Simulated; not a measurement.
## Cu3Au-type HfIr3, an end member of the HfIr3–NbIr3 series (32 atoms): a reference run and its variants

The cell holds 32 atoms: 8 Hf and 24 Ir. Cell: a = 7.852 Å, b = 7.852 Å, c = 7.852 Å, α = 90.0°, β = 90.0°, γ = 90.0°. It derives from HfIr3 (Cu3Au-type), repeated 2×2×2. Cu3Au-type HfIr3, 2 x 2 x 2 conventional cells, 0 of 8 Hf sites given to Nb at random (x = 0.000), lattice by Vegard's rule (cell 3.926, 3.926, 3.926, 90, 90, 90); not relaxed, displaced by a Gaussian of 0.02 Å.

Geometry: as built.

Reference run: Kohn-Sham DFT, PBE, PAW (set soft_2), plane waves, cutoff 420 eV, k-mesh 3×3×3, cold smearing of 0.15 eV.

* r.m.s. force component: 0.3366 eV/Å
* pressure: 9.83 GPa
* spacing of highest filled and lowest empty level: 0.0029 eV
* SCF cycles: 9
* time: 29 s on 8 threads of AMD EPYC 9R45, shared host

Q: Estimate how much each variant changes the results, and its time and memory.
- Γ point alone
- support functions high
- k-mesh 4×4×4
- own harder PAW set (620 eV)
- support functions low
- functional revPBE

Each row is set against the plane-wave reference (Kohn-Sham DFT, PBE, PAW (set soft_2), plane waves; r.m.s. force component 0.337 eV/Å). Energies are set beside the reference only for runs with its functional, potentials and electron count. Times are for 8 threads of AMD EPYC 9R45, shared host. The reference's time includes the DOS, ELF and grids, which some other runs skip.

```tsv
run	Δ force, r.m.s. (meV/Å)	share of r.m.s. force (%)	Δ energy (meV/atom)	Δ pressure (GPa)	cycles	time	host memory (GiB)
reference	-	-	-	-	9	29 s	7.0
Γ point alone	130	38.5	-97.2	-1.66	10	1.6 s	0.91
support functions high	0.594	0.176	-3.05	-0.0374	33	3 min	4.1
k-mesh 4×4×4	13.9	4.14	1.22	0.0949	9	54 s	8.9
own harder PAW set (620 eV)	0.245	0.0727	-	0.109	13	2.4 min	8.8
support functions low	1.67	0.496	-2.86	-0.0012	18	44 s	1.8
functional revPBE	4.59	1.36	-	3.00	9	24 s	7.0
```

Among the changes of functional, dispersion, potentials or spin set against this reference, functional revPBE moves the forces most, by 4.6 meV/Å r.m.s. (1.4 %). Among numerical settings the force difference runs from 0.59 meV/Å (support functions high) to 130 meV/Å (Γ point alone). The tighter setting k-mesh 4×4×4 moves forces by 4.1 %, so the reference isn't converged in that respect. At 32 atoms the fastest of the runs at a preset level, support functions low, takes roughly 1.5 times the time of plane waves (whose run also made extra analyses, so the like-for-like ratio is larger), in 18 SCF cycles against 9. Differences between support functions and plane waves include what basis error the plane-wave run still has. 

[Logs are printed without paths, hosts, clocks, repeated set-up lines and the standing remarks that a program may print on its own settings, such as how far it seeks lower states.]

[Hosts, paths, dates, database ids (printed as entryN), source tags and the programs' standing remarks are cut or masked in the printed files.]
